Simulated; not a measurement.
# Charge state 0 of Br_F in MgF2 (P4_2/mnm), part 2 of 2

One charge state (0) of a substitutional impurity in MgF2 (P4_2/mnm), run in a cell of 72 host atoms with 1 F taken out and 1 Br put in.

Plane-wave PAW DFT, PBEsol; relaxation and single points of a defect supercell.

So far: The starting structure; Relaxation, PBEsol.

### 3. Single point on the relaxed structure

Level of this step: plane-wave PAW DFT, PBEsol; single point of a neutral defect supercell on the structure relaxed with PBEsol; PAW set soft_1.

The relaxed structure is kept and the sampling changed to a 2×2×2 shifted mesh. This run also reports how far each state near the gap is spread.

The sampling is now a 2×2×2 shifted mesh.

Contents of q0.point/input.yaml:

```yaml
crystal:
  checkpoint: "../q0.relax.run"
  host: checkpoint
basis:
  ecutwfc: 420
  xc_grid: 2
hamiltonian:
  xc: pbesol
  pseudopotentials: { kind: paw, paw: { folder: soft_1 }, xc_functional: pbe }
kpoints:
  mp_grid: { grid: [2, 2, 2], shift: [0.5, 0.5, 0.5] }
scf:
  occupations: { method: fermi_dirac, width: 0.01 }
  max_iter: 100
output:
  forces: true
  eigenvalues: true
  charged_corrections:
    epsilon: [2.03, 2.03, 2.06]
    static_epsilon: [5.73, 5.73, 4.84]
    defect_position: [0.401731, 0.598269, 0.5]
  eigenstates: { localisation: true }
  populations: true
  band_densities: [{ bands: [v1, v1] }, { bands: [c1, c1] }]
  write_density: true
  write_potential: true
  volumetric_format: npy
checkpoint:
  read: "../q0.relax.run"
  write: "../q0.point.run"
  compress: false
  write_wavefunctions: false
  write_every: 100000
```

The run is started by

```
dft run input.yaml --threads 4 --pin off --max-ram 7536MiB --backend cpu --events-out ev --progress --plain --runs-dir out
```

Numbers of over 12 decimals in the logs are rounded to 6 here.

Output:

```text
[...]
crystal.checkpoint: the structure is that of <dir>, a `relax` run, at its step 6: its result, under pbesol at a charge of 0 e; 72 atoms read, 0 with a starting moment; crystal.structure_sha256 for this input is
[...]
Crystal: 72 atoms, lattice volume = 791.292 Å³
Basis set: ecut = 420 eV, 15483 PW (Γ), exchange–correlation on 128×128×128 points (8 copies of the dense FFT grid, shifted against one another)
Bands: 360, of which v1, the nominal top of the filled ones, is band 288 counted from 1 (287 counted from 0)
Symmetry: 1 space group operations
[...]
k-points: 4 of 8 (time reversal used)
[...]
iter 1 solved again at ethr=2.95e-8 eV; its pass at ethr=3.10e-3 eV (dr2=1.70e-4 eV) is discarded
[...]
SCF iter   3: F=-86364.390988 eV  HF=-86364.390988 eV  |F-HF|=1.07e-8  |Δ(HF+E_count)|=   4.42e-7  Δρ=3.16e-6  dr2=4.03e-8  ethr=1.74e-11  ⟨swp⟩=11.5  Hψ=9184  notcnv=0
SCF 1 converged in 3 iterations: F = -86364.390988 eV  dr2 = 4.03e-8
[...]
SCF converged after 3 iterations
Free energy (F): -86364.390988 eV
[...]
Internal energy: -86364.390988 eV  (E = F + TS)
E sigma→0 (E₀):  -86364.390988 eV
Fermi energy:    7.085224 eV
[...]
--- Forces (eV/Å), atoms counted from 1 ---
  atom   1  Mg     0.00152806    -0.00015086     0.00039357
  atom   2  Mg     0.00131158    -0.00051170     0.00010090
  [... 6 atoms left out ...]
  atom   9  F     -0.00041993     0.00005436    -0.00012988
  [... 5 atoms left out ...]
  atom  15  F      0.00029382     0.00030094    -0.00009142
  [... 9 atoms left out ...]
  atom  25  Mg    -0.00072231     0.00111699    -0.00002411
  [... 2 atoms left out ...]
  atom  28  Br    -0.00383489    -0.00074906     0.00060127
  atom  29  F      0.00000945     0.00057717    -0.00019506
  [... 5 atoms left out ...]
  atom  35  F      0.00047963     0.00036849     0.00026411
  [... 12 atoms left out ...]
  atom  48  F      0.00039663    -0.00149384     0.00036880
  [... 13 atoms left out ...]
  atom  62  Mg    -0.00158063     0.00012135     0.00049744
  [... 5 atoms left out ...]
  atom  68  Mg    -0.00125679     0.00040017     0.00009167
  [... 2 atoms left out ...]
  atom  71  F      0.00184327     0.00121786     0.00043334
  [... 1 atom left out ...]
  max |Σ_I F_I| component: 4.05e-5 eV/Å
--- Band table (eV) ---
[...]
[... further k-points left out ...]
--- Löwdin populations: 72 sites ---
  site symbol       q [e]
     0     Mg      8.3450
     1     Mg      8.3437
  [... 6 atoms left out ...]
     8      F      7.7767
  [... 5 atoms left out ...]
    14      F      7.7767
  [... 9 atoms left out ...]
    24     Mg      8.3815
  [... 2 atoms left out ...]
    27     Br      7.6151
    28      F      7.7765
  [... 5 atoms left out ...]
    34      F      7.7765
  [... 12 atoms left out ...]
    47      F      7.7779
  [... 13 atoms left out ...]
    61     Mg      8.3801
  [... 5 atoms left out ...]
    67     Mg      8.3801
  [... 2 atoms left out ...]
    70      F      7.7766
  [... 1 atom left out ...]
  spilling = 0.004348 (of n_electrons = 576.000000)
--- Band densities, each state counted as filled ---
  window                                       electrons  max residual (eV)  cut levels
  bands: [v1, v1]                               2.000000            7.5e-10           0
  bands: [c1, c1]                               2.000000             2.4e-4           0
```

The job ended after 86 s (4 threads of Arm Neoverse V1, shared host; peak memory 4.9 GiB).

Under PBEsol at a 2×2×2 shifted mesh the largest force component on this structure is 0.00 eV/Å.

States next to the filling edge at the first k-point, on the run's own zero (eigenstates.tsv). The participation number counts the atoms that a state is spread over, of 72; bands count from 0.

```tsv
spin	band	energy (eV)	occupation	participation	largest share on	share
both	282	2.137	2.00	28.4	F27	0.06
both	283	2.153	2.00	26.6	F70	0.08
both	284	2.310	2.00	38.2	F23	0.05
both	285	3.372	2.00	3.5	Br28	0.52
both	286	3.701	2.00	2.5	Br28	0.63
both	287	4.179	2.00	1.9	Br28	0.72
both	288	9.993	0.00	70.5	F45	0.02
both	289	11.184	0.00	54.4	F60	0.03
both	290	11.237	0.00	57.9	F5	0.03
both	291	11.325	0.00	62.5	F6	0.03
both	292	12.143	0.00	55.4	F60	0.03
```

Under PBEsol at the first k-point of a 2×2×2 shifted mesh, the highest filled state is spread over 2 of 72 atoms, and the lowest empty one, 5.81 eV above it, is spread over 71 of 72 atoms.

Valence electrons by atom (Löwdin), nearest atoms first, with the excess over far atoms of the same element, which can also hold differences between inequivalent host sites (the log counts sites from 0):

```tsv
atom	distance from the centre (Å)	electrons	excess
Br28	0.28	7.615	-
Mg68	2.29	8.380	0.036
Mg62	2.29	8.380	0.036
Mg25	2.42	8.382	0.037
F48	2.69	7.778	0.002
F15	2.90	7.777	0.000
F9	2.90	7.777	0.000
F35	2.96	7.776	0.000
```

Smooth density of the highest filled band in the ab plane at fractional z = 0.500, through the centre, with atoms of Mg and F and Br within 0.45 Å of it.

Values in Å⁻³, 13 rows by 16 columns, each cell a mean:
```
0.00 0.00 0.00 0.00 0.00 0.00 0.00 0.00 0.00 0.04 0.04 0.00 0.00 0.00 0.00 0.00
0.00 0.00 0.00 0.00 0.00 0.00 0.00 0.00 0.02 0.12 0.02 0.00 0.00 0.00 0.00 0.00
0.00 0.00 0.00 0.00 0.00 0.00 0.03 0.04 0.01 0.01 0.00 0.00 0.00 0.00 0.00 0.00
0.00 0.00 0.00 0.00 0.01 0.01 0.17 0.37 0.16 0.03 0.00 0.00 0.00 0.00 0.00 0.00
0.00 0.00 0.00 0.01 0.07 0.18 0.07 0.41 0.26 0.04 0.00 0.00 0.00 0.00 0.00 0.00
0.00 0.00 0.00 0.01 0.09 0.40 0.39 0.05 0.04 0.01 0.00 0.00 0.00 0.00 0.00 0.00
0.00 0.00 0.00 0.00 0.03 0.10 0.12 0.04 0.00 0.00 0.00 0.00 0.00 0.00 0.00 0.00
0.00 0.01 0.01 0.00 0.00 0.01 0.01 0.00 0.00 0.01 0.01 0.00 0.00 0.00 0.00 0.00
0.00 0.00 0.00 0.00 0.00 0.00 0.00 0.00 0.00 0.01 0.00 0.00 0.00 0.00 0.00 0.00
0.00 0.00 0.00 0.00 0.00 0.00 0.00 0.00 0.00 0.00 0.00 0.00 0.00 0.00 0.00 0.00
0.00 0.00 0.00 0.00 0.00 0.00 0.00 0.00 0.00 0.00 0.00 0.00 0.00 0.00 0.00 0.00
0.00 0.00 0.00 0.00 0.00 0.00 0.00 0.00 0.00 0.00 0.00 0.00 0.00 0.00 0.00 0.00
0.00 0.00 0.00 0.00 0.00 0.00 0.00 0.00 0.00 0.00 0.00 0.00 0.00 0.00 0.00 0.00
```
Columns run along a (9.3 Å), rows up along b (9.3 Å). Atoms in or near the plane, at fractional coordinates: Mg at (0.25, 0.25), F at (0.40, 0.10), F at (0.10, 0.40), Mg at (0.21, 0.78), Br at (0.41, 0.63), F at (0.08, 0.92), Mg at (0.75, 0.25), F at (0.90, 0.10), F at (0.60, 0.39), Mg at (0.75, 0.75), F at (0.90, 0.60), F at (0.60, 0.90).

Smooth density of the lowest empty band in the ab plane at fractional z = 0.500, through the centre, with atoms of Mg and F and Br within 0.45 Å of it.

Ten steps, logarithmic in the rise over the least value, from '_' (0.03 × 1e-2 Å⁻³) to '@' (2.68 × 1e-2 Å⁻³), each cell a mean:
```
__++**--::==++++++========--..==--..--++++++======--
--%%@@##__==++++++++++++==::**@@@@==::==++++++++==::
::##%%**__==++++++++++====..**@@@@==--++++++++++==--
::::::__..--==++++======--..::++==::==++++**++++++==
======----====--====------::::::--========++**++++++
++++++++======::::::......::--==++++==++++++++++++++
++++++++==--::....::====::..--==++++==++====++======
==++++++++==--..::++++++++::..==++++++====--::::..::
--==++++++==--..==**====**==__--++++++++==..++%%##::
--==++++====--__--********--__--==++++++==__##@@@@--
--==========--....==****==....--====++++==..==##**..
====------====--....::::____..::--====++====::::::--
--::====..--====----::::::..__....::==++++++++==++++
..**@@%%==::==++++======--..--**##==::++++++++++++++
..##@@@@==--++++++++++====..++@@@@**::++++******++++
--::**++..==++++**++++++==::--##%%==::==++******++++
==--::--========++++++++====::......::====++****++++
++++++++++==**++==++++++++============++++==++++++++
++++++**++==++========--====++++++++==++==--========
==++++++**++++==--::::::::==++++****++==--::..--::::
--++++++++****++::++%%##----++++******++==..##@@##..
--==++++++++++==::**@@@@==--++++++++**++==..%%@@%%::
--======++++++==::--****..==++++++++++++==..==**==__
::....::==++++++==::....--====----==++++++==::....::
```
Columns run along a (9.3 Å), rows up along b (9.3 Å). Atoms in or near the plane, at fractional coordinates: Mg at (0.25, 0.25), F at (0.40, 0.10), F at (0.10, 0.40), Mg at (0.21, 0.78), Br at (0.41, 0.63), F at (0.08, 0.92), Mg at (0.75, 0.25), F at (0.90, 0.10), F at (0.60, 0.39), Mg at (0.75, 0.75), F at (0.90, 0.60), F at (0.60, 0.90).

Electrostatic potential energy in the ab plane at fractional z = 0.500, through the centre, with atoms of Mg and F and Br within 0.45 Å of it. With pseudopotentials it is smooth inside the atoms' cores, unlike the true potential.

Ten even steps from '0' (-63 eV) to '9' (11 eV), each cell a mean:
```
85479999999999867999999999
63248999999999533799999999
74358889999999523699999999
98786447999999856888899999
99972004899999999852379999
99972004899999999610058999
99986347886789999720058999
99998888842248999864588889
99999999720027999998885348
99999999730037999999984236
99999999974468999999996458
99999999998899999999999999
98679999999999988999999999
95336999999999644799999999
95336999999999523699999999
98668877899999744788889999
99998512689999998852378999
99997100489999999720048999
99998300589999999720058999
99998756887899999874588789
99999989853479999998885348
99999999842369999999984237
99999999974589999999996568
99999999999999999999999999
```
Columns run along a (9.3 Å; values clipped at the 3rd and 97th percentile), rows up along b (9.3 Å). Atoms in or near the plane, at fractional coordinates: Mg at (0.25, 0.25), F at (0.40, 0.10), F at (0.10, 0.40), Mg at (0.21, 0.78), Br at (0.41, 0.63), F at (0.08, 0.92), Mg at (0.75, 0.25), F at (0.90, 0.10), F at (0.60, 0.39), Mg at (0.75, 0.75), F at (0.90, 0.60), F at (0.60, 0.90).

From the caveats of place-levels on the PBEsol run of this state at a 2×2×2 shifted mesh, each cut to its opening words:

- charge 0: its displacements don't fall off away from the defect: farther atoms stand 0.064 Å off the host's places

### 4. Summary of results

- charge: 0
- total moment: none, the run has no spin polarisation
- energy gained in the first finished relaxation of this state as set up: 4.09 eV, from the randomly displaced start
- largest displacement from the ideal sites: 0.43 Å
- neighbours of Br28: Mg 2.32, Mg 2.39, Mg 2.39, F 2.81, F 2.86, F 2.86, F 2.88, F 2.88 Å
- move of Br28 off its site: 0.28 Å
- highest filled state at the first k-point: spread over 2 of 72 atoms
- lowest empty state at the first k-point: 5.81 eV above it, spread over 71 of 72 atoms

In words: At charge 0 the cell relaxes by 4.09 eV from its start (a figure that depends in part on that start) in its first finished relaxation; after the last one (PBEsol) atoms stand up to 0.43 Å from the ideal sites; at the first k-point the highest filled state is spread over 2 of 72 atoms and the lowest empty one lies 5.81 eV above it. place-levels (PBEsol) holds charge 0 at 0 μB, and puts (+1/0) at 0.94 eV and (0/−1) at 6.94 eV (with band filling) above the valence top, with a gap of 6.89 eV. The energy fell by 4.086 eV from the randomly displaced start; against the sites as typed, Mg25 ends farthest off, by 0.43 Å, once the mean shift is taken out. Limits: PBEsol makes the gap too small and tends to spread out bound carriers.

[Logs are printed without paths, hosts, clocks, repeated set-up lines and the standing remarks that a program may print on its own settings, such as how far it seeks lower states.]

[Hosts, paths, dates, database ids (printed as entryN), source tags and the programs' standing remarks are cut or masked in the printed files.]

[A defect's name tells the site on which it was built; relaxed atoms can leave that site.]

[For some hosts the program warned that the k-mesh of the response run may be too coarse for force constants and the static dielectric constant; such warnings are not shown here.]
